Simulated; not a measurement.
# V_P (site 2) (−1) in a 64-atom cell of NaP (P2_12_12_1)

How does the lattice of NaP (P2_12_12_1) respond to V_P (site 2) at charge −1, and which states lie at the filling edge? The model is a cell of 64 host atoms with 1 P taken out.

Method: plane-wave PAW DFT, PBEsol; relaxation and single points of a defect supercell at fixed charge in a uniform background.

### 1. The starting structure

The cell holds 63 atoms: 32 Na and 31 P. Cell: a = 12.979 Å, b = 12.979 Å, c = 12.979 Å, α = 128.8°, β = 125.0°, γ = 78.4°. It derives from NaP (space group P2_12_12_1). Nearest the centre at fractional (0.469, 0.482, 0.334): P37 at 2.22 Å, P34 at 2.25 Å, Na19 at 2.96 Å, Na4 at 2.97 Å, Na3 at 2.99 Å, Na22 at 3.04 Å, Na32 at 3.06 Å, Na5 at 3.48 Å. The cell carries charge −1.

Known beforehand: the electronic dielectric constant, (10.88, 7.25, 7.20), and the static one, (16.23, 16.62, 12.17), computed on the host (DFPT, PBEsol).

The cell's shortest repeat is 11.2 Å.

### 2. Relaxing the atoms, PBEsol

Each atom starts 0.03 Å or so off its site in a random direction. Forces are taken at the zone centre alone. The cell holds 1 electron more than the neutral one, with a uniform background that keeps it neutral on the whole.

qm1.relax/input.yaml

```yaml
crystal:
  lattice:
    - [-5.604331, 5.98992854, 10.05757802]
    - [5.604331, -5.98992854, 10.05757802]
    - [5.604331, 5.98992854, -10.05757802]
  atoms:
    - { symbol: Na, position: [0.02462326, 0.2807292, 0.58828732] }
    - { symbol: Na, position: [0.02462326, 0.7807292, 0.08828732] }
    - { symbol: Na, position: [0.52462326, 0.2807292, 0.08828732] }
    - { symbol: Na, position: [0.52462326, 0.7807292, 0.58828732] }
    - { symbol: Na, position: [0.22537674, 0.31366406, 0.25610594] }
    - { symbol: Na, position: [0.22537674, 0.81366406, 0.75610594] }
    - { symbol: Na, position: [0.72537674, 0.31366406, 0.75610594] }
    - { symbol: Na, position: [0.72537674, 0.81366406, 0.25610594] }
    - { symbol: Na, position: [0.30755812, 0.4692708, 0.99389406] }
    - { symbol: Na, position: [0.30755812, 0.9692708, 0.49389406] }
    - { symbol: Na, position: [0.80755812, 0.4692708, 0.49389406] }
    - { symbol: Na, position: [0.80755812, 0.9692708, 0.99389406] }
    - { symbol: Na, position: [0.44244188, 0.43633594, 0.66171268] }
    - { symbol: Na, position: [0.44244188, 0.93633594, 0.16171268] }
    - { symbol: Na, position: [0.94244188, 0.43633594, 0.16171268] }
    - { symbol: Na, position: [0.94244188, 0.93633594, 0.66171268] }
    - { symbol: Na, position: [0.01642981, 0.26673614, 0.864826] }
    - { symbol: Na, position: [0.01642981, 0.76673614, 0.364826] }
    - { symbol: Na, position: [0.51642981, 0.26673614, 0.364826] }
    - { symbol: Na, position: [0.51642981, 0.76673614, 0.864826] }
    - { symbol: Na, position: [0.23357019, 0.0983962, 0.75030633] }
    - { symbol: Na, position: [0.23357019, 0.5983962, 0.25030633] }
    - { symbol: Na, position: [0.73357019, 0.0983962, 0.25030633] }
    - { symbol: Na, position: [0.73357019, 0.5983962, 0.75030633] }
    - { symbol: Na, position: [0.09808986, 0.48326386, 0.49969367] }
    - { symbol: Na, position: [0.09808986, 0.98326386, 0.99969367] }
    - { symbol: Na, position: [0.59808986, 0.48326386, 0.99969367] }
    - { symbol: Na, position: [0.59808986, 0.98326386, 0.49969367] }
    - { symbol: Na, position: [0.15191014, 0.1516038, 0.385174] }
    - { symbol: Na, position: [0.15191014, 0.6516038, 0.885174] }
    - { symbol: Na, position: [0.65191014, 0.1516038, 0.885174] }
    - { symbol: Na, position: [0.65191014, 0.6516038, 0.385174] }
    - { symbol: P, position: [0.45460435, 0.03949736, 0.02817714] }
    - { symbol: P, position: [0.45460435, 0.53949736, 0.52817714] }
    - { symbol: P, position: [0.95460435, 0.03949736, 0.52817714] }
    - { symbol: P, position: [0.95460435, 0.53949736, 0.02817714] }
    - { symbol: P, position: [0.29539565, 0.32357279, 0.08489301] }
    - { symbol: P, position: [0.29539565, 0.82357279, 0.58489301] }
    - { symbol: P, position: [0.79539565, 0.32357279, 0.58489301] }
    - { symbol: P, position: [0.79539565, 0.82357279, 0.08489301] }
    - { symbol: P, position: [0.48867978, 0.21050264, 0.66510699] }
    - { symbol: P, position: [0.48867978, 0.71050264, 0.16510699] }
    - { symbol: P, position: [0.98867978, 0.21050264, 0.16510699] }
    - { symbol: P, position: [0.98867978, 0.71050264, 0.66510699] }
    - { symbol: P, position: [0.26132022, 0.42642721, 0.72182286] }
    - { symbol: P, position: [0.26132022, 0.92642721, 0.22182286] }
    - { symbol: P, position: [0.76132022, 0.42642721, 0.22182286] }
    - { symbol: P, position: [0.76132022, 0.92642721, 0.72182286] }
    - { symbol: P, position: [0.46935473, 0.48192612, 0.33431897] }
    - { symbol: P, position: [0.46935473, 0.98192612, 0.83431897] }
    - { symbol: P, position: [0.96935473, 0.48192612, 0.83431897] }
    - { symbol: P, position: [0.96935473, 0.98192612, 0.33431897] }
    - { symbol: P, position: [0.28064527, 0.11496424, 0.01257139] }
    - { symbol: P, position: [0.28064527, 0.61496424, 0.51257139] }
    - { symbol: P, position: [0.78064527, 0.11496424, 0.51257139] }
    - { symbol: P, position: [0.78064527, 0.61496424, 0.01257139] }
    - { symbol: P, position: [0.35239285, 0.26807388, 0.73742861] }
    - { symbol: P, position: [0.35239285, 0.76807388, 0.23742861] }
    - { symbol: P, position: [0.85239285, 0.26807388, 0.23742861] }
    - { symbol: P, position: [0.85239285, 0.76807388, 0.73742861] }
    - { symbol: P, position: [0.39760715, 0.13503576, 0.41568103] }
    - { symbol: P, position: [0.39760715, 0.63503576, 0.91568103] }
    - { symbol: P, position: [0.89760715, 0.13503576, 0.91568103] }
    - { symbol: P, position: [0.89760715, 0.63503576, 0.41568103] }
  supercell: [1, 1, 1]
  defects: [{ vacancy: 48 }]
total_charge: -1
basis:
  ecutwfc: 420
  xc_grid: 2
hamiltonian:
  xc: pbesol
kpoints:
  mp_grid: { grid: [1, 1, 1] }
scf:
  occupations: { method: fixed }
  max_iter: 100
output:
  forces: true
  charged_corrections:
    epsilon: [10.88, 7.25, 7.2]
    static_epsilon: [16.23, 16.62, 12.17]
relax:
  f_tol: 0.02
  max_steps: 80
  random_displacement: { amplitude: 0.03, seed: 3619 }
checkpoint:
  write: "../qm1.relax.run"
  compress: false
  write_wavefunctions: true
  write_every: 100000
```

The run is started by

```sh
> dft run input.yaml --threads 4 --pin off --max-ram 6594MiB --backend cpu --events-out ev --progress --plain --runs-dir out
```

Numbers of over 12 decimals in the logs are rounded to 6 here.

What it wrote:

```text
[... repeated set-up lines and file paths are left out, and long positions are rounded to six places ...]
Engine: dft, aarch64-unknown-linux-gnu
Pseudopotentials: kind: paw
Pseudopotential: Na, paw, valence charge 9, recommended cutoff 420 eV (normal), Na.paw
Pseudopotential: P, paw, valence charge 5, recommended cutoff 420 eV (normal), P.paw
Functional definition: PBEsol
  exchange = pbesol_x
  correlation = pbesol_c
Crystal: 63 atoms, lattice volume = 1350.513 Å³
Basis set: ecut = 420 eV, 26439 PW (Γ), exchange–correlation on 180×180×180 points (8 copies of the dense FFT grid, shifted against one another)
Bands: 285, of which v1, the nominal top of the filled ones, is band 222 counted from 1 (221 counted from 0)
Symmetry: 1 space group operations
k-points: 1
Non-local potential: Na, projectors of the file, l = 0: 3, l = 1: 2, l = 2: 1
Non-local potential: P, projectors of the file, l = 0: 2, l = 1: 2, l = 2: 2
PAW form: soft (Blöchl's): semilocal exchange-correlation on the pseudo side does not see the compensation charge
PAW frozen core: Na, regenerated for the run's functional, and the local potential with it (the file was generated under x = pbe(κ = 0.804, μ = 0.219515), c = pbe(β = 0.066725))
PAW frozen core: P, regenerated for the run's functional, and the local potential with it (the file was generated under x = pbe(κ = 0.804, μ = 0.219515), c = pbe(β = 0.066725))
PAW one-centre angular grid: Na, 110 points (default); XC on 64 Gauss nodes
PAW one-centre angular grid: P, 110 points (default); XC on 64 Gauss nodes
Initial density: superposition of atomic densities (neutral atoms scaled as one to the charged cell's electrons: chi_scale 0, normalization atom), corrected by the library's trained network
Initial wavefunctions: pseudopotential atomic-orbital guess
Functional: x = pbesol(κ = 0.804, μ = 0.123457), c = pbesol(β = 0.046)
SCF iter   1: F=—  HF=-70186.923365 eV  |F-HF|=—  |Δ(HF+E_count)|=         —  Δρ=7.60e-3  dr2=1.22e0  ethr=1.77e-3  ⟨swp⟩=6.0  Hψ=889  notcnv=0  defer=61
preconditioner: auto → Resta (q_TF=auto, 2.267 Å⁻¹)  ε∞=3.7  [insulator: Δε(μ)=0.592 eV  Ē_g=8.420 eV  n_scr=270 (ndim 8)  ℏωp=13.9 eV  f_vac=0.007  ε∞_Penn≈3.7]
SCF iter   2: F=—  HF=-70186.581247 eV  |F-HF|=—  |Δ(HF+E_count)|=   3.42e-1  Δρ=2.60e-3  dr2=1.43e-1  ethr=2.74e-4  ⟨swp⟩=4.0  Hψ=571  notcnv=0  defer=61
SCF iter   3: F=—  HF=-70186.547484 eV  |F-HF|=—  |Δ(HF+E_count)|=   3.38e-2  Δρ=9.88e-4  dr2=2.81e-2  ethr=3.22e-5  ⟨swp⟩=3.0  Hψ=314  notcnv=0  defer=61
SCF iter   4: F=—  HF=-70186.543692 eV  |F-HF|=—  |Δ(HF+E_count)|=   3.79e-3  Δρ=3.81e-4  dr2=6.09e-3  ethr=6.32e-6  ⟨swp⟩=3.0  Hψ=326  notcnv=0  defer=61
SCF iter   5: F=—  HF=-70186.544201 eV  |F-HF|=—  |Δ(HF+E_count)|=   5.10e-4  Δρ=1.29e-4  dr2=4.67e-4  ethr=1.37e-6  ⟨swp⟩=2.0  Hψ=360  notcnv=0  defer=61
SCF iter   6: F=—  HF=-70186.544271 eV  |F-HF|=—  |Δ(HF+E_count)|=   6.92e-5  Δρ=4.62e-5  dr2=9.35e-5  ethr=1.05e-7  ⟨swp⟩=3.0  Hψ=344  notcnv=0  defer=61
SCF iter   7: F=-70186.544264 eV  HF=-70186.544268 eV  |F-HF|=3.93e-6  |Δ(HF+E_count)|=   2.34e-6  Δρ=1.53e-5  dr2=8.73e-6  ethr=2.25e-9  ⟨swp⟩=4.0  Hψ=905  notcnv=0
SCF 1 converged in 7 iterations: F = -70186.544264 eV  dr2 = 8.73e-6
  greatest PAW one-centre occupation: 0.999 electrons in one spin orbital (limit 2), on the Na atom at site 2 (counted from 0), in its partial waves of l = 0
relax step   1: F+E_penalty+E_count = -70186.54426439 eV  Δ(F+E_penalty+E_count) = +0.000e0 eV  max|allowed force component| = 5.203e-1 eV/Å  Δτ_max = 0.0000 Å  (7 SCF iters, dr2 threshold 1.00e-5 eV, accepted)
[... the SCF cycles and remarks between the steps are left out from here to the last step ...]
relax step   2: F+E_penalty+E_count = -70186.98371125 eV  Δ(F+E_penalty+E_count) = -4.394e-1 eV  max|allowed force component| = 2.280e-1 eV/Å  Δτ_max = 0.1856 Å  (6 SCF iters, dr2 threshold 1.69e-5 eV, accepted)
relax step   3: F+E_penalty+E_count = -70187.08843678 eV  Δ(F+E_penalty+E_count) = -1.047e-1 eV  max|allowed force component| = 1.346e-1 eV/Å  Δτ_max = 0.2000 Å  (7 SCF iters, dr2 threshold 3.25e-6 eV, accepted)
relax step   4: F+E_penalty+E_count = -70187.12158453 eV  Δ(F+E_penalty+E_count) = -3.315e-2 eV  max|allowed force component| = 9.183e-2 eV/Å  Δτ_max = 0.2000 Å  (7 SCF iters, dr2 threshold 3.48e-6 eV, accepted)
relax step   5: F+E_penalty+E_count = -70187.11362777 eV  Δ(F+E_penalty+E_count) = +7.957e-3 eV  max|allowed force component| = 1.548e-1 eV/Å  Δτ_max = 0.1981 Å  (7 SCF iters, dr2 threshold 2.94e-6 eV, rejected (line search))
relax step   6: F+E_penalty+E_count = -70187.13552710 eV  Δ(F+E_penalty+E_count) = -1.394e-2 eV  max|allowed force component| = 2.595e-2 eV/Å  Δτ_max = 0.0844 Å  (8 SCF iters, accepted)
SCF iter   1: F=—  HF=-70187.136562 eV  |F-HF|=—  |Δ(HF+E_count)|=         —  Δρ=4.82e-4  dr2=2.37e-3  ethr=6.67e-6  ⟨swp⟩=6.0  Hψ=476  notcnv=0  defer=61
SCF iter   2: F=—  HF=-70187.136089 eV  |F-HF|=—  |Δ(HF+E_count)|=   4.74e-4  Δρ=2.63e-4  dr2=6.13e-4  ethr=5.35e-7  ⟨swp⟩=2.0  Hψ=342  notcnv=0  defer=61
SCF iter   3: F=—  HF=-70187.135938 eV  |F-HF|=—  |Δ(HF+E_count)|=   1.51e-4  Δρ=4.32e-5  dr2=9.80e-5  ethr=1.38e-7  ⟨swp⟩=2.0  Hψ=416  notcnv=0  defer=61
SCF iter   4: F=—  HF=-70187.136780 eV  |F-HF|=—  |Δ(HF+E_count)|=   8.42e-4  Δρ=1.44e-5  dr2=5.88e-6  ethr=2.21e-8  ⟨swp⟩=3.0  Hψ=304  notcnv=0  defer=61
SCF iter   5: F=—  HF=-70187.136779 eV  |F-HF|=—  |Δ(HF+E_count)|=   1.15e-7  Δρ=5.67e-6  dr2=1.06e-6  ethr=1.32e-9  ⟨swp⟩=3.0  Hψ=345  notcnv=0  defer=61
SCF iter   6: F=—  HF=-70187.136779 eV  |F-HF|=—  |Δ(HF+E_count)|=   5.62e-8  Δρ=1.91e-6  dr2=1.34e-7  ethr=2.39e-10  ⟨swp⟩=3.0  Hψ=295  notcnv=0  defer=61
SCF iter   7: F=-70187.136779 eV  HF=-70187.136779 eV  |F-HF|=2.33e-10  |Δ(HF+E_count)|=   4.63e-9  Δρ=4.92e-7  dr2=6.50e-9  ethr=2.25e-11  ⟨swp⟩=5.0  Hψ=811  notcnv=0
SCF 7 converged in 7 iterations: F = -70187.136779 eV  dr2 = 6.50e-9
relax step   7: F+E_penalty+E_count = -70187.13677949 eV  Δ(F+E_penalty+E_count) = -1.252e-3 eV  max|allowed force component| = 8.523e-3 eV/Å  Δτ_max = 0.0182 Å  (7 SCF iters, accepted)
NSCF: frozen V_eff on 1 k-points
the band table was solved once a step of the walk had ended and its energy, with any forces and stress, was formed, with the checks that follow a solve (1292 applications of the Hamiltonian). They found nothing against the state; [...]
SCF converged after 7 iterations
Free energy (F): -70187.136779 eV
Harris-Foulkes:  -70187.136779 eV  (|F-HF|=2.33e-10)
Internal energy: -70187.136779 eV  (E = F + TS)
E sigma→0 (E₀):  -70187.136779 eV
Fermi energy:    5.168052 eV
--- Per-component energies (eV) ---
  E_band       = -6706.675011
  E_kinetic    = 6062.230148
  E_local      = -44785.282674  (includes V_loc(G=0)·N_el)
  E_nonlocal   = 4767.535630
  E_hartree    = 16109.687032
  E_xc         = -3134.978428
  E_vxc        = -3490.438054  (∫ρ·V_xc dr)
  E_paw        = -25285.919115  (= ΣΔE_a)
  E_vpaw       = -1480.094232  (= ΣTr[D̂ρ^β])
  E_aug_tail   = -0.000732  (compensation charges beyond the density's cutoff)
  E_ewald      = -23923.587819
  E_core_change = 3.179179  (= ΣΔE_core)
  E_smearing   = -0.000000  (= −TS)
  E_closure    = 0.000000  (closes the sum)
  E_deformation_potential = -11.075767  (in the stress; not in F)
  Σ components = -70187.136779   (vs F -70187.136779, Δ=0.00e0)
--- Forces (eV/Å), atoms counted from 1 ---
  atom   1  Na    -0.00103657     0.00145659    -0.00016107
  atom   2  Na     0.00112638    -0.00029053     0.00192175
  atom   3  Na    -0.00369408    -0.00078684     0.00168239
  atom   4  Na     0.00206517     0.00097877     0.00067833
  atom   5  Na    -0.00137383     0.00101734    -0.00219012
  [... 3 atoms left out ...]
  atom   9  Na     0.00143951    -0.00324290     0.00064063
  [... 1 atom left out ...]
  atom  11  Na    -0.00010595     0.00234861     0.00194631
  [... 7 atoms left out ...]
  atom  19  Na     0.00166735    -0.00389263     0.00207703
  [... 2 atoms left out ...]
  atom  22  Na     0.00038308    -0.00146481     0.00105415
  [... 9 atoms left out ...]
  atom  32  Na     0.00050056     0.00038447     0.00036367
  [... 1 atom left out ...]
  atom  34  P     -0.00244700     0.00170970     0.00126894
  [... 2 atoms left out ...]
  atom  37  P      0.00804883     0.00303224     0.00256013
  [... 26 atoms left out ...]
  max |Σ_I F_I| component: 1.76e-5 eV/Å
--- Charged-cell corrections in eV (Makov–Payne, q = -1.000 e, ε = [16.230, 16.620, 12.170]) ---
  F (periodic)     = -70187.136779  (uncorrected; the corrections below are reported, never added to it)
  E_corr1          = +0.125522  (monopole, q²α_M/2ε̄L, of the cell on which ε is isotropic)
  F Makov-Payne    = -70187.011257  (F + E_corr1; no measured alignment; for a localised charge, not one spread in a band: unchecked)
  no potential alignment in this run, which stands beside a crystal: run the host's input off dft write-host-input, and read the two finished runs by dft place-levels (neither reads a slab, a wire or a sheet, whose cell leaves a vacuum)
--- Band table (eV) ---
  k-point 0: bands = ["-47.3923", "-47.2022", "-47.1760", "-47.1567", [... 277 left out ...] "9.8587", "9.8887", "10.0175", "10.0471"]
--- Relaxed structure (7 steps of the walk, 6 accepted, 0 SCFs on fresh bases) ---
  F+E_penalty+E_count = -70187.13677949 eV   max|allowed force component| = 8.523e-3 eV/Å
  atoms:
    - { symbol: Na, position: [0.023298, 0.274383, 0.581673] }
    - { symbol: Na, position: [0.028022, 0.773744, 0.086301] }
    - { symbol: Na, position: [0.506595, 0.283441, 0.065835] }
    - { symbol: Na, position: [0.538123, 0.785185, 0.622849] }
    - { symbol: Na, position: [0.224428, 0.332550, 0.252327] }
    [... 3 atoms left out ...]
    - { symbol: Na, position: [0.284131, 0.462410, 0.974960] }
    [... 1 atom left out ...]
    - { symbol: Na, position: [0.835577, 0.471918, 0.513835] }
    [... 7 atoms left out ...]
    - { symbol: Na, position: [0.496800, 0.295670, 0.344563] }
    [... 2 atoms left out ...]
    - { symbol: Na, position: [0.250249, 0.586769, 0.264355] }
    [... 9 atoms left out ...]
    - { symbol: Na, position: [0.662194, 0.658895, 0.397556] }
    [... 1 atom left out ...]
    - { symbol: P, position: [0.453336, 0.554099, 0.549325] }
    [... 2 atoms left out ...]
    - { symbol: P, position: [0.287950, 0.317341, 0.064504] }
    [... 26 atoms left out ...]
```

Run time: 52 s. Hardware: 4 threads of Arm Neoverse V2, shared host; peak memory 1.6 GiB.

Step by step:

```csv
step,energy less that of the first step (eV),largest force component (eV/Å)
1,0.0000,0.5203
2,-0.4394,0.2280
3,-0.5442,0.1346
4,-0.5773,0.0918
5,-0.5694,0.1548
6,-0.5913,0.0260
7,-0.5925,0.0085
```

Relaxation step 5 was tried and not accepted.

The atoms that moved most (Å, from the sites as typed, ahead of the random displacement, the mean shift of all atoms taken out):

```csv
atom,dx,dy,dz,length
Na19,0.161,-0.414,0.297,0.534
Na4,0.146,0.260,-0.168,0.342
Na11,-0.028,0.270,0.107,0.292
Na22,-0.077,0.252,-0.091,0.279
Na5,0.093,-0.143,0.218,0.276
Na3,-0.007,-0.260,0.071,0.270
Na9,-0.011,-0.214,-0.115,0.243
P34,0.210,0.030,-0.079,0.227
```

The largest force component ends at 0.0085 eV/Å, within the tolerance of 0.02 eV/Å. The energy fell by 0.59 eV, counted from the randomly displaced start.

The atoms nearest to the centre after the run:

```csv
atom,distance (Å)
P37,2.355
Na19,2.448
P34,2.453
Na22,2.791
Na3,3.031
Na4,3.066
Na32,3.131
Na5,3.317
```

(Part 1 of 2 ends here.)

[Logs are printed without paths, hosts, clocks, repeated set-up lines and the standing remarks that a program may print on its own settings, such as how far it seeks lower states.]

[Hosts, paths, dates, database ids (printed as entryN), source tags and the programs' standing remarks are cut or masked in the printed files.]

[A defect's name tells the site on which it was built; relaxed atoms can leave that site.]

[For some hosts the program warned that the k-mesh of the response run may be too coarse for force constants and the static dielectric constant; such warnings are not shown here.]
